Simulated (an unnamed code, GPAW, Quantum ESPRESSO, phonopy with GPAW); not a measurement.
# GaAs (F-43m): phonons from several programs, part 2 of 3

Aim: the phonons of GaAs (F-43m) from the forces of several programs and bases.

unnamed code; DFT LDA, scalar-relativistic, plane waves, PAW (first level; the others are named where they enter).

So far. Step 2 (A first look): A gap of 0.28 eV on this mesh is too small to trust, so smearing is kept; the start stands at -1.9 GPa. Step 4 (Tight relaxation): Little changed from the start: no atom moved by 0.005 Å and no cell edge by 0.1 %.

## (5) Linear response in the unnamed code

Linear response needs no supercell and no finite shift, so it serves as the reference. The response to a field is asked too, for the Born charges and infrared strengths. Its interpolated bands hold the LO-TO term, so only solved modes are compared with the displaced cells.

Input file input.yaml:

```yaml
crystal:
  lattice:
    - [-2.8015501385, 0.0, 2.8015501385]
    - [0.0, 2.8015501385, 2.8015501385]
    - [-2.8015501385, 2.8015501385, 0.0]
  atoms:
    - { symbol: Ga, position: [0.0, 0.0, 0.0] }
    - { symbol: As, position: [0.25, 0.25, 0.25] }
kpoints:
  mp_grid: { grid: [12, 12, 12] }
hamiltonian:
  xc: lda
scf:
  occupations: { method: fixed }
output:
  eigenvalues: true
phonons:
  method: dfpt
  qmesh: [2, 2, 2]
  temperatures: { t_max: 1000, t_step: 50 }
  qpath:
    path:
      - [[0.0, 0.0, 0.0], [0.0, 0.5, 0.5], [0.0, 0.625, 0.375]]
      - [[-0.375, 0.375, 0.0], [0.0, 0.0, 0.0], [0.0, 0.5, 0.0], [-0.25, 0.5, 0.25], [0.0, 0.5, 0.5]]
    npoints: 12
```

On the command line:

```bash
dft run input.yaml --threads 4 --pin off --max-ram 17408MiB --backend cpu --events-out ev --progress --plain --runs-dir out
```

Numbers of over 12 decimals in the logs are rounded to 6 here.

Output:

```text
Warning: phonons: the dynamical matrix that this run interpolates holds no multipole term above the dipole-dipole one, and a site of this crystal is no centre of inversion, so its interpolated transverse optical and acoustic branches and sound speeds can stay off near Gamma, and the density of states and the thermodynamics with them. What a run solves at a wave vector of phonons.qpoints, Gamma apart, where the deck admits one, is free of this, and under fd what a larger phonons.supercell samples
[...]
Crystal: 2 atoms, lattice volume = 43.977 Å³
Basis set: ecut = 420 eV, 869 PW (Γ), exchange–correlation on 54×54×54 points (8 copies of the dense FFT grid, shifted against one another)
Bands: 18, of which v1, the nominal top of the filled ones, is band 14 counted from 1 (13 counted from 0)
Symmetry: 24 space group operations
k-points: 72 of 1728 (time reversal used)
[...]
SCF iter   1: F=—  HF=-8481.300800 eV  |F-HF|=—  |Δ(HF+E_count)|=         —  Δρ=5.19e-3  dr2=7.71e-3  ethr=1.77e-3  ⟨swp⟩=4.7  Hψ=5463  notcnv=0  defer=121
[...]
SCF iter   8: F=-8481.297562 eV  HF=-8481.297562 eV  |F-HF|=1.82e-12  |Δ(HF+E_count)|=  7.28e-11  Δρ=6.28e-8  dr2=9.72e-13  ethr=1.00e-12  ⟨swp⟩=6.3  Hψ=6695  notcnv=0
SCF 1 converged in 8 iterations: F = -8481.297562 eV  dr2 = 9.72e-13
[...]
k-points: 280 of 1728 (irreducible under 4 space group operations, time reversal used)
[...]
SCF iter   3: F=-8481.297562 eV  HF=-8481.297562 eV  |F-HF|=4.73e-11  |Δ(HF+E_count)|=  8.00e-11  Δρ=2.90e-7  dr2=1.88e-11  ethr=1.00e-12  ⟨swp⟩=3.0  Hψ=11737  notcnv=0
SCF 2 converged in 3 iterations: F = -8481.297562 eV  dr2 = 1.88e-11
NSCF: frozen V_eff on 2 k-points
DFPT response loops at Γ: preconditioner auto → none (the input reference at scf.mixing.eps_inf says where Resta's filter doesn't serve); β = 0.50; Broyden in place of MSR1
── the response to a field inside a basis, on 14×14×14 k-points: an SCF that follows is theirs, and a resumed run solves both again ──
Bands: 15, of which v1, the nominal top of the filled ones, is band 14 counted from 1 (13 counted from 0)
k-points: 280
[...]
Eigensolver: Dense (280 Hₖ)
SCF iter   1: F=—  HF=-8481.295745 eV  |F-HF|=—  |Δ(HF+E_count)|=         —  Δρ=1.20e-4  dr2=3.08e-6  ethr=1.00e-1
[...]
SCF iter   4: F=-8481.295742 eV  HF=-8481.295742 eV  |F-HF|=9.86e-9  |Δ(HF+E_count)|=   1.09e-7  Δρ=4.74e-6  dr2=7.00e-9  ethr=1.72e-10
SCF 1 converged in 4 iterations: F = -8481.295742 eV  dr2 = 7.00e-9
[...]
DFPT response loops at q = (0, 0, -0.5) (fractional): preconditioner auto → Resta (q_TF=auto, 2.531 Å⁻¹)  ε∞=11.1 (no band partly filled); β = 1.00, the filter's whole step (`scf.mixing.beta` (0.50) is not read by the response loops at its default; to damp them type it under 1.00, their step now; it binds the ground state too); Broyden in place of MSR1
[...]
SCF converged after 8 iterations
Free energy (F): -8481.297562 eV
[...]
Internal energy: -8481.297562 eV  (E = F + TS)
E sigma→0 (E₀):  -8481.297562 eV
Fermi energy:    8.240040 eV
[...]
--- Band table (eV; the first three rows and the last of 72) ---
  k-point 0: bands = [... 10 lower, -4.7389, 8.2400, 8.2400, 8.2400, 8.7274, 11.9355, 11.9355, 11.9355]
  k-point 1: bands = [... 10 lower, -4.6539, 6.9869, 8.1207, 8.1207, 9.5863, 12.0894, 12.1106, 12.1106]
  k-point 2: bands = [... 10 lower, -4.4064, 5.4514, 7.8419, 7.8419, 9.8361, 12.4999, 12.4999, 12.9005]
  k-point 71: bands = [... 10 lower, -2.0643, 1.4385, 4.5569, 4.7476, 12.8936, 12.9021, 13.6288, 14.2090]
--- Phonons (Γ-DFPT): 2 representative perturbations + reference (Σ response iterations 6) ---
  ASR residual: 6.503e-5 → 0.000e0 eV/Å²; symmetrization residual: 7.331e-6 eV/Å²
  ASR residual per site (eV/Å²): 5.30e-5 6.50e-5
  Γ frequencies (cm⁻¹): 0.00 0.00 0.00 268.72 268.72 268.72
  Unit cell's response to a homogeneous field: 3 representative field directions (Σ response iterations 15)
  ε∞ (high-frequency dielectric tensor):
       14.000106     0.000000     0.000000
        0.000000    14.000106     0.000000
        0.000000     0.000000    14.000106
  ε⁰ (static dielectric tensor): not given — the deck does not say what the cell's rigid motions are, and on a molecule in a box or a wire the rigid rotations would enter the sum over the modes at Γ. For a crystal or a slab, whose only rigid motions are the translations, set phonons.rigid_motions: translations.
  Born effective charges Z* (e; rows j = field, columns β = displacement):
    site 0:
         2.06146    0.00000    0.00000
         0.00000    2.06146   -0.00000
        -0.00000    0.00000    2.06146
    site 1:
        -2.06146   -0.00000   -0.00000
        -0.00000   -2.06146    0.00000
         0.00000   -0.00000   -2.06146
  Z* charge neutrality: 2.961e-5 e pre-enforcement
  solved inside a basis spanned on the 12×12×12 k-mesh, on 14×14×14 k-points transformed towards the longest dipole: ε∞ is read to err by 4.0e-2, Z* by 1.6e-2 e; Z* is corrected for what the basis lacks
  optical modes at Γ without the LO–TO term, one row a degenerate level:
      ω (cm⁻¹)  modes    IR ((D/Å)²/amu)
        268.72      3             8.1443
  optical modes at Γ + LO–TO along q̂ = [1.0000, 0.0000, 0.0000]:
      ω (cm⁻¹)  modes    IR ((D/Å)²/amu)
        268.72      2             5.4295
        285.68      1             2.7148
  optical modes at Γ + LO–TO along q̂ = [0.0000, 1.0000, 0.0000]:
      ω (cm⁻¹)  modes    IR ((D/Å)²/amu)
        268.72      2             5.4295
        285.68      1             2.7148
  optical modes at Γ + LO–TO along q̂ = [0.0000, 0.0000, 1.0000]:
      ω (cm⁻¹)  modes    IR ((D/Å)²/amu)
        268.72      2             5.4295
        285.68      1             2.7148
--- Phonons (arbitrary-q DFPT): 3 irreducible q on the 2×2×2 mesh ---
  q = [0.0000, 0.0000, 0.0000] (star 1, of the zone-centre solve; hermiticity 1.53e-6, symmetrization 1.74e-12): -0.00 -0.00 0.00 268.72 268.72 268.72
  q = [0.0000, 0.0000, -0.5000] (star 4, 2 solved perturbations on 476 of 1728 k-point pairs; hermiticity 1.26e-6, symmetrization 4.07e-13): 59.42 59.42 205.87 236.69 261.65 261.65
  q = [0.0000, -0.5000, -0.5000] (star 3, 4 solved perturbations in 886 linear systems a pass and spin channel, the states on 280 of 1728 k-point pairs; hermiticity 1.98e-6, symmetrization 4.50e-13): 75.28 75.28 220.85 236.04 253.55 253.55
  sum rule: each row above includes the acoustic sum rule's correction from the zone centre's row sums; it moved no ω² by more than (0.49 cm⁻¹)²
  mesh force constants: q→R imaginary residual 1.54e-17; ASR residual 6.503e-5 → 0.000e0 eV/Å²; symmetrization residual 7.105e-15 eV/Å²
  interpolated dispersion: 75 rows × 6 modes
  density of states and harmonic sums: on the 20×20×20 q-mesh, interpolated from the force constants of a 2×2×2 supercell (with the dipole–dipole term)
  largest difference from the sums on the solved wave vectors: F 6.59e-2 eV, S 9.82e-5 and C_V 3.23e-5 eV/K
  zero-point energy: 0.067723 eV/cell   skipped modes (ω ≤ 0): 3   left out of the sums: 6.25e-5 of the cell's modes: C_V's classical limit lies that fraction below 3 k_B per atom; for a crystal, a wire or a layer, F and S can be off by more, and a phonons.interpolated_qmesh denser along its periods is the remedy for the sampling
```

Wall time 2.5 min (4 threads of Arm Neoverse N1, shared host); peak memory 1.5 GiB.

Numbers from this step:

```yaml
sum_rule_residual_before_enforcement: 6.50e-5 eV/Å²
miss_of_the_charge_sum_rule: 2.96e-5 e
estimated_error_of_the_dielectric_tensor: 0.03994
estimated_error_of_the_born_charges: 0.01561 e
lowest_frequency_on_the_path: 0 cm⁻¹
share_of_modes_beyond_3i_cm_minus1_on_the_dense_interpolated_mesh: 0
mean_frequency: 182.1 cm⁻¹
debye_temperature_second_moment: 372 K
logarithmic_mean_frequency: 156 cm⁻¹
highest_optical_zone_centre_mode_no_lo_to_term: 268.7 cm⁻¹
lowest_optical_zone_centre_mode: 268.7 cm⁻¹
mean_high_frequency_dielectric_constant: 14.00
largest_born_charge_in_size_third_of_the_trace: 2.062 e
highest_mode_moved_by_the_lo_to_term: 285.7 cm⁻¹
```

Frequencies (cm⁻¹) at each irreducible wavevector; negative means imaginary. Frequencies by wavevector:

| q (fractions) | star | mode 1 | mode 2 | mode 3 | mode 4 | mode 5 | mode 6 |
| --- | --- | --- | --- | --- | --- | --- | --- |
| 0 0 0 | 1 | 0 | 0 | 0 | 268.7 | 268.7 | 268.7 |
| 0 0 -0.5 | 4 | 59.42 | 59.42 | 205.9 | 236.7 | 261.6 | 261.6 |
| 0 -0.5 -0.5 | 3 | 75.28 | 75.28 | 220.8 | 236 | 253.6 | 253.6 |

No LO-TO term; unit eigenvectors of the mass-weighted matrix. Modes at Γ, with each element's share of the kinetic energy:

| mode | frequency (cm⁻¹) | symmetry | Ga % | As % |
| --- | --- | --- | --- | --- |
| 1 | 0.0 | T2 | 48 | 52 |
| 2 | 0.0 | T2 | 48 | 52 |
| 3 | 0.0 | T2 | 48 | 52 |
| 4 | 268.7 | T2 | 52 | 48 |
| 5 | 268.7 | T2 | 52 | 48 |
| 6 | 268.7 | T2 | 52 | 48 |

Displacements in mode 6 (268.7 cm⁻¹), the largest set to 1:
```
Ga1  0.00  1.00 -0.76
As2  0.00 -0.93  0.71
```

Transverse modes. Lines of the infrared spectrum (strongest = 100):

| position (cm⁻¹) | label | IR intensity ((D/Å)²/amu), degenerate modes summed, relative |
| --- | --- | --- |
| 269 | T2 | 100 |

The lowest mode on the 2×2×2 mesh, acoustic ones at Γ apart, lies at 59 cm⁻¹.

## (6) The level's own cell, GPAW LDA

A level has its own equilibrium cell, which is sought here; levels that aren't relaxed below take the first one's cell. Plane waves don't move with the atoms and converge with the cutoff; the PAW setups add fixed atomic parts.

This step: DFT LDA, scalar-relativistic, plane waves, GPAW PAW setups (GPAW 26.7.0).

Input file relax.py:

```python
import os
import numpy as np
from ase.io import read, write
from gpaw import GPAW, PW, FermiDirac
from ase.constraints import FixSymmetry
from ase.optimize import BFGS
from ase.filters import FrechetCellFilter

def calculator(label):
    return GPAW(mode=PW(650), xc='LDA', kpts={'size': (12, 12, 12), 'gamma': True}, occupations=FermiDirac(0.01),
                convergence={'forces': 1e-4, 'density': 1e-7}, maxiter=200, txt=label + '.txt')

atoms = read('POSCAR')
atoms.set_constraint(FixSymmetry(atoms, symprec=1e-3))
atoms.calc = calculator('relax')
opt = BFGS(FrechetCellFilter(atoms), trajectory='relax.traj')
if not opt.run(fmax=0.002, steps=80):
    raise RuntimeError('relaxation not converged')
print('cell', atoms.cell.cellpar().round(4), 'volume per atom', round(atoms.get_volume() / len(atoms), 4))
```

Input file POSCAR:

```
Ga As
 1.0000000000000000
    -2.8015501384864443    0.0000000000000000    2.8015501384864443
    -0.0000000000000000    2.8015501384864443    2.8015501384864443
    -2.8015501384864443    2.8015501384864443    0.0000000000000000
 Ga  As 
   1   1
Direct
 -0.0000000000000000  0.0000000000000000  0.0000000000000000
  0.2500000000000000  0.2500000000000000  0.2499999999999999
```

On the command line:

```bash
mpirun -n 4 gpaw python relax.py
```

Output:

```text
[clock times left out]
Step          Energy          fmax
BFGS:    0       -9.614118        0.168623
BFGS:    1       -9.615200        0.128904
BFGS:    2       -9.616758        0.002645
BFGS:    3       -9.616759        0.000043
cell [ 3.9826  3.9826  3.9826 60.     60.     60.    ] volume per atom 22.3339
cell [ 3.9826  3.9826  3.9826 60.     60.     60.    ] volume per atom 22.3339
cell [ 3.9826  3.9826  3.9826 60.     60.     60.    ] volume per atom 22.3339
cell [ 3.9826  3.9826  3.9826 60.     60.     60.    ] volume per atom 22.3339
```

Relaxation path:

| step | energy less that of the first step (eV) | volume (Å³) |
| --- | --- | --- |
| 1 | 0.0000 | 43.98 |
| 2 | -0.0011 | 44.14 |
| 3 | -0.0026 | 44.66 |
| 4 | -0.0026 | 44.67 |

| conventional cell, symmetrised | before | after | change |
| --- | --- | --- | --- |
| a (Å) | 5.603 | 5.632 | +0.5 % |
| b (Å) | 5.603 | 5.632 | +0.5 % |
| c (Å) | 5.603 | 5.632 | +0.5 % |
| volume (Å³/atom) | 21.99 | 22.33 | +1.6 % |

Final coordinates:

```xyz
2
Lattice="-2.8161 0.0000 2.8161 0.0000 2.8161 2.8161 -2.8161 2.8161 0.0000" Properties=species:S:1:pos:R:3 pbc="T T T"
Ga    0.0000    0.0000    0.0000
As   -1.4081    1.4081    1.4081
```

Numbers from this step:

- volume per atom: 22.33 Å³

Its volume is 1.6 % above that of the first level. The cutoff is raised for this step, since the stress converges more slowly than the forces and a low one would shrink the cell.

## (7) Displaced cells, GPAW LDA (own cell)

Moving one atom of a 2×2×2 supercell by 0.01 Å and reading all forces gives a row of force constants; symmetry keeps the number of cells small.

Input file forces.py:

```python
import os
import numpy as np
from ase.io import read, write
from gpaw import GPAW, PW, FermiDirac
from glob import glob
from ase.parallel import parprint, world

def calculator(label):
    return GPAW(mode=PW(400), xc='LDA', kpts={'size': (6, 6, 6), 'gamma': True}, occupations=FermiDirac(0.01),
                convergence={'forces': 1e-4, 'density': 1e-7}, maxiter=200, txt=label + '.txt')

forces = []
for name in sorted(glob('POSCAR-*')):
    atoms = read(name, format='vasp')
    atoms.calc = calculator(name.replace('POSCAR', 'disp'))
    forces.append(atoms.get_forces())
    parprint(name, 'energy', round(atoms.get_potential_energy(), 6), 'eV  largest force', round(float(abs(forces[-1]).max()), 5), 'eV/A', flush=True)
if world.rank == 0:
    np.save('forces.npy', np.array(forces))
```

Input file POSCAR:

```
Ga As
 1.0000000000000000
    -2.8161428999999987    0.0000000000000000    2.8161428999999996
     0.0000000000000000    2.8161428999999987    2.8161428999999996
    -2.8161428999999991    2.8161428999999991    0.0000000000000000
 Ga  As 
   1   1
Direct
  0.0000000000000000  0.0000000000000000 -0.0000000000000000
  0.2500000000000000  0.2500000000000000  0.2500000000000001
```

Input file displace.py:

```python
import phonopy
from phonopy.interface.calculator import read_crystal_structure, write_supercells_with_displacements

cell, info = read_crystal_structure('POSCAR', interface_mode='vasp')
ph = phonopy.Phonopy(cell, supercell_matrix=[2, 2, 2], primitive_matrix='P')
ph.generate_displacements(distance=0.01)
write_supercells_with_displacements('vasp', ph.supercell, ph.supercells_with_displacements)
ph.save('phonopy_disp.yaml')
print(len(ph.supercells_with_displacements), 'displaced supercells of', len(ph.supercell), 'atoms')
```

On the command line:

```bash
python displace.py
mpirun -n 4 gpaw python forces.py
```

Output:

```text
POSCAR-001 energy -76.92067 eV  largest force 0.07415 eV/A
POSCAR-002 energy -76.920622 eV  largest force 0.08091 eV/A
```

The largest force components lie between 0.074 and 0.081 eV/Å. The forces are taken at 400 eV, well under the cutoff of the relaxation, so they carry a larger basis error.

(Part 2 of 3 ends here.)

[Host names and launcher messages were left out of these logs when they were recorded.]

[Logs are printed without paths, hosts, clocks, repeated set-up lines and the standing remarks that a program may print on its own settings, such as how far it seeks lower states.]

[Hosts, paths, dates, database ids (printed as entryN), source tags and the programs' standing remarks are cut or masked in the printed files.]

[This study's Quantum ESPRESSO runs used version 7.5.]
